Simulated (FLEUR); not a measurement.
**Ni3Pt: parallel and opposed starts**

Aim: find out whether Ni3Pt carries moments, and which collinear order costs least.

Calculated with FLEUR MaX-R8.1; PBE; all-electron FLAPW, Dirac cores, scalar-relativistic bands.

### Step 1. The structure

Symmetry: Pm-3m, No. 221, cubic system. The conventional cell has a = 3.625 Å, b = 3.625 Å, c = 3.625 Å, α = 90.00°, β = 90.00°, γ = 90.00°. Nearest to Ni lie 8 Ni at 2.56 Å and 4 Pt at 2.56 Å. Nearest to Pt lie 12 Ni at 2.56 Å. Farther neighbours are not listed.

The cell comes from a database of computed structures and need not be the stable phase.

### Step 2. Start 1: ferro +++

The parallel start comes first: it shows whether parallel moments hold.

inpgen writes inp.xml from crystal.txt; cutoffs, mixing, functional, smearing and local orbitals are then set in the file. The k list default-1 (kpts.xml, not shown) is a Γ-centred 8×8×8 mesh; where the ranks do not divide the number of points, some are split in two of half the weight.

inp.xml

```
<?xml version="1.0" encoding="UTF-8" standalone="no"?>
<fleurInput fleurInputVersion="0.39">
   <comment>
      Ni3Pt
   </comment>
   <calculationSetup>
      <cutoffs Kmax="3.6" Gmax="10.8" GmaxXC="10.8" numbands="0"/>
      <scfLoop itmax="90" minDistance="0.00002" maxIterBroyd="15" imix="Anderson" alpha="0.05" precondParam="0.0" spinf="2.0" sdNocoIR="T"/>
      <coreElectrons ctail="T" frcor="F" kcrel="0" coretail_lmax="0"/>
      <xcFunctional name="pbe" relativisticCorrections="F"/>
      <magnetism jspins="2"/>
      <soc l_soc="F" theta="0.0" phi="0.0" spav="F"/>
      <expertModes spex="0" secvar="F"/>
      <geometryOptimization l_f="F" forcealpha="1.0" forcemix="BFGS" epsdisp="0.00001" epsforce="0.00001"/>
      <ldaU l_linMix="F" mixParam="0.05" spinf="1.0"/>
   </calculationSetup>
   <cell>
      <bzIntegration valenceElectrons="70.0" mode="hist" fermiSmearingEnergy="0.00183747">
         <kPointListSelection listName="default-1"/>
         <xi:include xmlns:xi="http://www.w3.org/2001/XInclude" href="kpts.xml"> </xi:include>
      </bzIntegration>
      <xi:include xmlns:xi="http://www.w3.org/2001/XInclude" href="sym.xml"> </xi:include>
      <bulkLattice scale="1.0">
         <bravaisMatrix>
            <row-1>    6.8494385534205611     0.0000000000000000     0.0000000000000000</row-1>
            <row-2>    0.0000000000000000     6.8494385534205611     0.0000000000000000</row-2>
            <row-3>    0.0000000000000000     0.0000000000000000     6.8494385534205611</row-3>
         </bravaisMatrix>
      </bulkLattice>
   </cell>
   <atomSpecies>
      <species name="Nickel (Ni1.000" element="Ni" atomicNumber="28">
         <mtSphere radius="2.36" gridPoints="781" logIncrement="0.016"/>
         <atomicCutoffs lmax="8" lnonsphr="6"/>
         <electronConfig flipSpins="F">
            <coreConfig>(1s1/2) (2s1/2) (2p1/2) (2p3/2)</coreConfig>
            <valenceConfig>(3s1/2) (3p1/2) (3p3/2) (4s1/2) (3d3/2) (3d5/2)</valenceConfig>
            <stateOccupation state="(3d3/2)" spinUp="1.6" spinDown="1.6"/>
            <stateOccupation state="(3d5/2)" spinUp="2.9" spinDown="1.9"/>
         </electronConfig>
         <energyParameters s="4" p="4" d="3" f="4"/>
         <lo type="SCLO" l="0" n="3" eDeriv="0"/>
         <lo type="SCLO" l="1" n="3" eDeriv="0"/>
      </species>
      <species name="Platinum (Pt)" element="Pt" atomicNumber="78">
         <mtSphere radius="2.36" gridPoints="781" logIncrement="0.017"/>
         <atomicCutoffs lmax="8" lnonsphr="6"/>
         <electronConfig flipSpins="F">
            <coreConfig>(1s1/2) (2s1/2) (2p1/2) (2p3/2) (3s1/2) (3p1/2) (3p3/2) (4s1/2) (3d3/2) (3d5/2) (4p1/2) (4p3/2) (5s1/2) (4d3/2) (4d5/2) (4f5/2) (4f7/2)</coreConfig>
            <valenceConfig>(5p1/2) (5p3/2) (6s1/2) (5d3/2) (5d5/2)</valenceConfig>
            <stateOccupation state="(6s1/2)" spinUp="0.500000" spinDown="0.500000"/>
            <stateOccupation state="(5d3/2)" spinUp="1.800000" spinDown="1.800000"/>
            <stateOccupation state="(5d5/2)" spinUp="2.700000" spinDown="2.700000"/>
         </electronConfig>
         <energyParameters s="6" p="6" d="5" f="5"/>
         <lo type="SCLO" l="1" n="5" eDeriv="0"/>
      </species>
   </atomSpecies>
   <atomGroups>
      <atomGroup species="Nickel (Ni1.000">
         <relPos label="                   1">1.000/2.000 .0000000000 1.000/2.000</relPos>
         <relPos label="                   2">.0000000000 1.000/2.000 1.000/2.000</relPos>
         <relPos label="                   3">1.000/2.000 1.000/2.000 .0000000000</relPos>
         <force calculate="T" relaxXYZ="TTT"/>
      </atomGroup>
      <atomGroup species="Platinum (Pt)">
         <relPos label="                   4">.0000000000 .0000000000 .0000000000</relPos>
         <force calculate="T" relaxXYZ="TTT"/>
      </atomGroup>
   </atomGroups>
   <output dos="F" band="F" slice="F">
      <bandDOS minEnergy="-.5*Htr" maxEnergy="0.5*Htr" sigma="0.015" storeEVData="T"/>
      <plotting iplot="0" polar="F">
         <plot TwoD="T" vec1="  1.0  0.0  0.0" vec2="  0.0  1.0  0.0" vec3="  0.0  0.0  1.0" zero="  0.0  0.0  0.0" file="plot"/>
      </plotting>
      <moessbauerParams electricFieldGradient="F" isomerShift="F" coreHyperfine="F" valenceHyperfine="F"/>
   </output>
</fleurInput>
```

crystal.txt

```
Ni3Pt
&input film=F cartesian=F /
3.62456679000  0.00000000000  0.00000000000
0.00000000000  3.62456679000  0.00000000000
0.00000000000  0.00000000000  3.62456679000
1.8897261246
1.0 1.0 1.0

4
28 0.50000000000  0.00000000000  0.50000000000 : 1.000
28 0.00000000000  0.50000000000  0.50000000000 : 1.000
28 0.50000000000  0.50000000000  0.00000000000 : 1.000
78 0.00000000000  0.00000000000  0.00000000000

&kpt div1=8 div2=8 div3=8 gamma=T /
```

Started as:

```bash
> OMP_NUM_THREADS=1 inpgen -f crystal.txt > inpgen.log  # inp.xml is then edited as shown
> OMP_NUM_THREADS=1 mpirun -n 2 fleur_MPI > fleur.log
```

Log:

```text
Welcome to FLEUR        (www.flapw.de)
      MaX-Release 8.1          (www.max-centre.eu)

 ========== k-point set info ==========
 Selected k-point list: default-1
 k-point list type: mesh
 0 x 0 x 0
 Number of k points: 36

 ------------Calculation Setup---------------------------
 Number of MPI-tasks      :            2
 Number of PE/node        :            2
 Number of OMP-threads    :            1
 k-points in parallel     :            2
 pe's per k-point         :            1
 No of k-point loops      :           18
 Eigenvalue solver        :       lapack
 Number of basis functions:          304
 Approximate size of matrices (H+S) per k-point:         0.001 GB
 --------------------------------------------------------
 Iteration:     1   Distance:      41.43579295 me/bohr^3
 Iteration:     2   Distance:      20.00788582 me/bohr^3
 Iteration:     3   Distance:      11.31952341 me/bohr^3
 Iteration:     4   Distance:       9.34457749 me/bohr^3
 Iteration:     5   Distance:       5.28008946 me/bohr^3
 Iteration:     6   Distance:       2.40001080 me/bohr^3
 Iteration:     7   Distance:       1.55610449 me/bohr^3
 Iteration:     8   Distance:       1.58413768 me/bohr^3
 Iteration:     9   Distance:       0.47708449 me/bohr^3
 Iteration:    10   Distance:       0.44965765 me/bohr^3
 Iteration:    11   Distance:       0.24194233 me/bohr^3
 Iteration:    12   Distance:       0.13278131 me/bohr^3
 Iteration:    13   Distance:       0.09345765 me/bohr^3
 Iteration:    14   Distance:       0.04276991 me/bohr^3
 Iteration:    15   Distance:       0.04469688 me/bohr^3
 Iteration:    16   Distance:       0.04215544 me/bohr^3
 Iteration:    17   Distance:       0.03023372 me/bohr^3
 Iteration:    18   Distance:       0.01107543 me/bohr^3
 Iteration:    19   Distance:       0.00337685 me/bohr^3
 Iteration:    20   Distance:       0.00306038 me/bohr^3
 Iteration:    21   Distance:       0.00197909 me/bohr^3
 Iteration:    22   Distance:       0.00070694 me/bohr^3
 Iteration:    23   Distance:       0.00020515 me/bohr^3
 Iteration:    24   Distance:       0.00015196 me/bohr^3
 Iteration:    25   Distance:       0.00003808 me/bohr^3
 Iteration:    26   Distance:       0.00001052 me/bohr^3

 ********************************************************************
 Run finished successfully
 Stop message:
   all done
 ********************************************************************

--- out.xml (last complete iteration) ---
<iteration numberForCurrentRun="   26" overallNumber="   26">
         [... left out ...]
         <bandgap value="0.0027036998" units="eV"/>
         <sumValenceSingleParticleEnergies value="-53.3901538876" units="Htr"/>
         <FermiEnergy value="0.3856406652" units="Htr"/>
         <valenceDensity>
            <mtCharges spin="1">
               <mtCharge atomType="1" total="8.9947473" s="1.2289259" p="3.2257629" d="4.5130304" f="0.0199785"/>
               <mtCharge atomType="2" total="7.2258749" s="0.2380396" p="3.1386442" d="3.8239970" f="0.0198581"/>
            </mtCharges>
            <mtCharges spin="2">
               <mtCharge atomType="1" total="8.3101157" s="1.2321643" p="3.2408986" d="3.8098925" f="0.0203661"/>
               <mtCharge atomType="2" total="6.8795450" s="0.2412507" p="3.1531954" d="3.4590860" f="0.0207885"/>
            </mtCharges>
            <spinDependentCharge spin="1" total="36.1571543" interstitial="1.9470374" mtSpheres="34.2101169"/>
            <spinDependentCharge spin="2" total="33.8428457" interstitial="2.0329535" mtSpheres="31.8098922"/>
            <totalCharge value="70.0000000000"/>
         </valenceDensity>
         [... left out ...]
         <allElectronCharges>
            <spinDependentCharge spin="1" total="82.1571543" interstitial="1.9480364" mtSpheres="80.2091178"/>
            <spinDependentCharge spin="2" total="79.8428457" interstitial="2.0339518" mtSpheres="77.8088939"/>
            <totalCharge value="161.9999999835"/>
         </allElectronCharges>
         <magneticMomentsInMTSpheres units="muBohr">
            <globalMagMoment atomType="1" vec="0.00000   0.00000   0.68463"/>
            <localMagMoment atomType="1" vec="0.00000   0.00000   0.68463"/>
            <globalMagMoment atomType="2" vec="0.00000   0.00000   0.34633"/>
            <localMagMoment atomType="2" vec="0.00000   0.00000   0.34633"/>
         </magneticMomentsInMTSpheres>
         <moessbauerParams unitsHFF="kG" unitsIS="e/bohr^3" unitsEFG="Htr/bohr^2">
         </moessbauerParams>
         <totalEnergy value="   -23009.2307162447" units="Htr">
            <sumOfEigenvalues value="   -13942.5531631183">
               <coreElectrons value="-13889.1630092306"/>
               <valenceElectrons value="-53.3901538876"/>
            </sumOfEigenvalues>
            <densityCoulombPotentialIntegral value="-38973.2467485262"/>
            <densityEffectivePotentialIntegral value="-39688.7782306488"/>
            <chargeDenXCDenIntegral value="-548.1551702991"/>
            <FockExchangeEnergyValence value="0.0000000000"/>
            <FockExchangeEnergyCore value="0.0000000000"/>
            <atomTypeDependentContributions atomType="1">
               <electronNucleiInteractionDifferentMTs value="5478.6210315873"/>
               <MadelungTerm value="-28.7443724700"/>
            </atomTypeDependentContributions>
            <atomTypeDependentContributions atomType="2">
               <electronNucleiInteractionDifferentMTs value="23169.5023973956"/>
               <MadelungTerm value="-43.8094377601"/>
            </atomTypeDependentContributions>
            <tkbTimesEntropy value="0.0019152534"/>
            <freeEnergy value="-23009.2326314981"/>
            <extrapolationTo0K value="-23009.2316738714"/>
         </totalEnergy>
         <densityConvergence units="me/bohr^3">
            <chargeDensity spin="1" distance="0.0000032290"/>
            <chargeDensity spin="2" distance="0.0000081408"/>
            <overallChargeDensity distance="0.0000065301"/>
            <spinDensity distance="0.0000105240"/>
         </densityConvergence>
      </iteration>
```

Run time: 50 s. Hardware: 2 MPI ranks of Arm Neoverse V1, shared host; peak memory 0.14 GiB.

Spin moment in the muffin-tin sphere by atom:

```
atom  spin moment in the muffin-tin sphere (μB)
 Ni1                                      0.685
 Ni2                                      0.685
 Ni3                                      0.685
 Pt4                                      0.346
```

This step gave:

```yaml
free_energy: -626113.1164 eV
program_s_band_gap_on_this_mesh_in_a_metal_only_a_level_spacing: 0.002704 eV
magnetization: 2.314 μB
final_state: ferromagnetic
```

After 26 cycles the largest moment stands at 0.685 μB.

### Step 3. Start 2: antiferro q=(0,0,1/2) +-+-+-

Reversing part of the moments tests the sign of the couplings between them.

The cell is doubled to 8 atoms to hold this order. The mesh is halved along the doubled vector, so that both cells sample the same points. The k list default-1 (kpts.xml, not shown) is a Γ-centred 8×8×4 mesh.

Changes to inp.xml since step 2:

```diff
@@ -17,3 +17,3 @@
    <cell>
-      <bzIntegration valenceElectrons="70.0" mode="hist" fermiSmearingEnergy="0.00183747">
+      <bzIntegration valenceElectrons="140.0" mode="hist" fermiSmearingEnergy="0.00183747">
          <kPointListSelection listName="default-1"/>
@@ -26,3 +26,3 @@
             <row-2>    0.0000000000000000     6.8494385534205611     0.0000000000000000</row-2>
-            <row-3>    0.0000000000000000     0.0000000000000000     6.8494385534205611</row-3>
+            <row-3>    0.0000000000000000     0.0000000000000000    13.6988771068411221</row-3>
          </bravaisMatrix>
@@ -39,2 +39,15 @@
             <stateOccupation state="(3d5/2)" spinUp="2.9" spinDown="1.9"/>
+         </electronConfig>
+         <energyParameters s="4" p="4" d="3" f="4"/>
+         <lo type="SCLO" l="0" n="3" eDeriv="0"/>
+         <lo type="SCLO" l="1" n="3" eDeriv="0"/>
+      </species>
+      <species name="Nickel (Ni-1.000" element="Ni" atomicNumber="28">
+         <mtSphere radius="2.36" gridPoints="781" logIncrement="0.016"/>
+         <atomicCutoffs lmax="8" lnonsphr="6"/>
+         <electronConfig flipSpins="F">
+            <coreConfig>(1s1/2) (2s1/2) (2p1/2) (2p3/2)</coreConfig>
+            <valenceConfig>(3s1/2) (3p1/2) (3p3/2) (4s1/2) (3d3/2) (3d5/2)</valenceConfig>
+            <stateOccupation state="(3d3/2)" spinUp="1.6" spinDown="1.6"/>
+            <stateOccupation state="(3d5/2)" spinUp="1.9" spinDown="2.9"/>
          </electronConfig>
@@ -60,5 +73,17 @@
       <atomGroup species="Nickel (Ni1.000">
-         <relPos label="                   1">1.000/2.000 .0000000000 1.000/2.000</relPos>
-         <relPos label="                   2">.0000000000 1.000/2.000 1.000/2.000</relPos>
-         <relPos label="                   3">1.000/2.000 1.000/2.000 .0000000000</relPos>
+         <relPos label="                   1">1.000/2.000 .0000000000 1.000/4.000</relPos>
+         <relPos label="                   3">.0000000000 1.000/2.000 1.000/4.000</relPos>
+         <force calculate="T" relaxXYZ="TTT"/>
+      </atomGroup>
+      <atomGroup species="Nickel (Ni-1.000">
+         <relPos label="                   2">1.000/2.000 .0000000000 -1.000/4.000</relPos>
+         <relPos label="                   4">.0000000000 1.000/2.000 -1.000/4.000</relPos>
+         <force calculate="T" relaxXYZ="TTT"/>
+      </atomGroup>
+      <atomGroup species="Nickel (Ni1.000">
+         <relPos label="                   5">1.000/2.000 1.000/2.000 .0000000000</relPos>
+         <force calculate="T" relaxXYZ="TTT"/>
+      </atomGroup>
+      <atomGroup species="Nickel (Ni-1.000">
+         <relPos label="                   6">1.000/2.000 1.000/2.000 1.000/2.000</relPos>
          <force calculate="T" relaxXYZ="TTT"/>
@@ -66,3 +91,7 @@
       <atomGroup species="Platinum (Pt)">
-         <relPos label="                   4">.0000000000 .0000000000 .0000000000</relPos>
+         <relPos label="                   7">.0000000000 .0000000000 .0000000000</relPos>
+         <force calculate="T" relaxXYZ="TTT"/>
+      </atomGroup>
+      <atomGroup species="Platinum (Pt)">
+         <relPos label="                   8">.0000000000 .0000000000 1.000/2.000</relPos>
          <force calculate="T" relaxXYZ="TTT"/>
```

crystal.txt

```
Ni3Pt
&input film=F cartesian=F /
3.62456679000  0.00000000000  0.00000000000
0.00000000000  3.62456679000  0.00000000000
0.00000000000  0.00000000000  7.24913358000
1.8897261246
1.0 1.0 1.0

8
28 0.50000000000  0.00000000000  0.25000000000 : 1.000
28 0.50000000000  0.00000000000  0.75000000000 : -1.000
28 0.00000000000  0.50000000000  0.25000000000 : 1.000
28 0.00000000000  0.50000000000  0.75000000000 : -1.000
28 0.50000000000  0.50000000000  0.00000000000 : 1.000
28 0.50000000000  0.50000000000  0.50000000000 : -1.000
78 0.00000000000  0.00000000000  0.00000000000
78 0.00000000000  0.00000000000  0.50000000000

&kpt div1=8 div2=8 div3=4 gamma=T /
```

Log:

```text
[banner, memory and clock lines left out]
Welcome to FLEUR        (www.flapw.de)
      MaX-Release 8.1          (www.max-centre.eu)

 ========== k-point set info ==========
 Selected k-point list: default-1
 k-point list type: mesh
 0 x 0 x 0
 Number of k points: 46

 [... set-up left out ...]
 Iteration:     1   Distance:      41.92196156 me/bohr^3
 Iteration:     2   Distance:      20.23744177 me/bohr^3
 Iteration:     3   Distance:      11.97315632 me/bohr^3
 Iteration:     4   Distance:       9.65464592 me/bohr^3
 Iteration:     5   Distance:       7.04578694 me/bohr^3
 Iteration:     6   Distance:       5.66447635 me/bohr^3
 Iteration:     7   Distance:       4.54047117 me/bohr^3
 Iteration:     8   Distance:       3.37925847 me/bohr^3
[... lines left out ...]
[... 25 iterations left out ...]
[... lines left out ...]
 Iteration:    40   Distance:       0.01882135 me/bohr^3
 Iteration:    41   Distance:       0.01798043 me/bohr^3
 Iteration:    42   Distance:       0.01597817 me/bohr^3
 Iteration:    43   Distance:       0.01696503 me/bohr^3
 Iteration:    44   Distance:       0.01829450 me/bohr^3
 Iteration:    45   Distance:       0.01802053 me/bohr^3

--- out.xml (last complete iteration) ---
<iteration numberForCurrentRun="   45" overallNumber="   45">
         [... left out ...]
         <bandgap value="0.0000732874" units="eV"/>
         <sumValenceSingleParticleEnergies value="-106.6308032229" units="Htr"/>
         <FermiEnergy value="0.3815796784" units="Htr"/>
         [... left out ...]
         <magneticMomentsInMTSpheres units="muBohr">
            <globalMagMoment atomType="1" vec="0.00000   0.00000   0.20015"/>
            <globalMagMoment atomType="2" vec="0.00000   0.00000  -0.19849"/>
            <globalMagMoment atomType="3" vec="0.00000   0.00000   0.00170"/>
            <globalMagMoment atomType="4" vec="0.00000   0.00000   0.00041"/>
            <globalMagMoment atomType="5" vec="0.00000   0.00000   0.00049"/>
            <globalMagMoment atomType="6" vec="0.00000   0.00000   0.00035"/>
         </magneticMomentsInMTSpheres>
         [... left out ...]
         <totalEnergy value="   -46018.4500375182" units="Htr">
            <sumOfEigenvalues value="   -27885.6336687335">
               <coreElectrons value="-27779.0028655106"/>
               <valenceElectrons value="-106.6308032229"/>
            </sumOfEigenvalues>
         [... left out ...]
            <freeEnergy value="-46018.4566541208"/>
            <extrapolationTo0K value="-46018.4533458195"/>
         </totalEnergy>
         <densityConvergence units="me/bohr^3">
            <chargeDensity spin="1" distance="0.0085773553"/>
            <chargeDensity spin="2" distance="0.0096446883"/>
            <overallChargeDensity distance="0.0029055976"/>
            <spinDensity distance="0.0180205320"/>
         </densityConvergence>
      </iteration>
```

Run time: 13 min. Hardware: 2 MPI ranks; peak memory 0.33 GiB.

The run was cut off at its time limit.

After 45 cycles the density distance stands at 0.018 me/bohr³, above the threshold of 2e-05.

(Continued in part 2 of 3.)

[Logs and program files are shortened in this print: banners, set-up blocks, solver, clock and traceback lines can be left out without a mark of their own.]

[Logs are printed without paths, hosts, clocks, repeated set-up lines and the standing remarks that a program may print on its own settings, such as how far it seeks lower states.]

[Hosts, paths, dates, database ids (printed as entryN), source tags and the programs' standing remarks are cut or masked in the printed files.]

[Where a cell is said to come from a database of computed structures, the database is the Materials Project.]
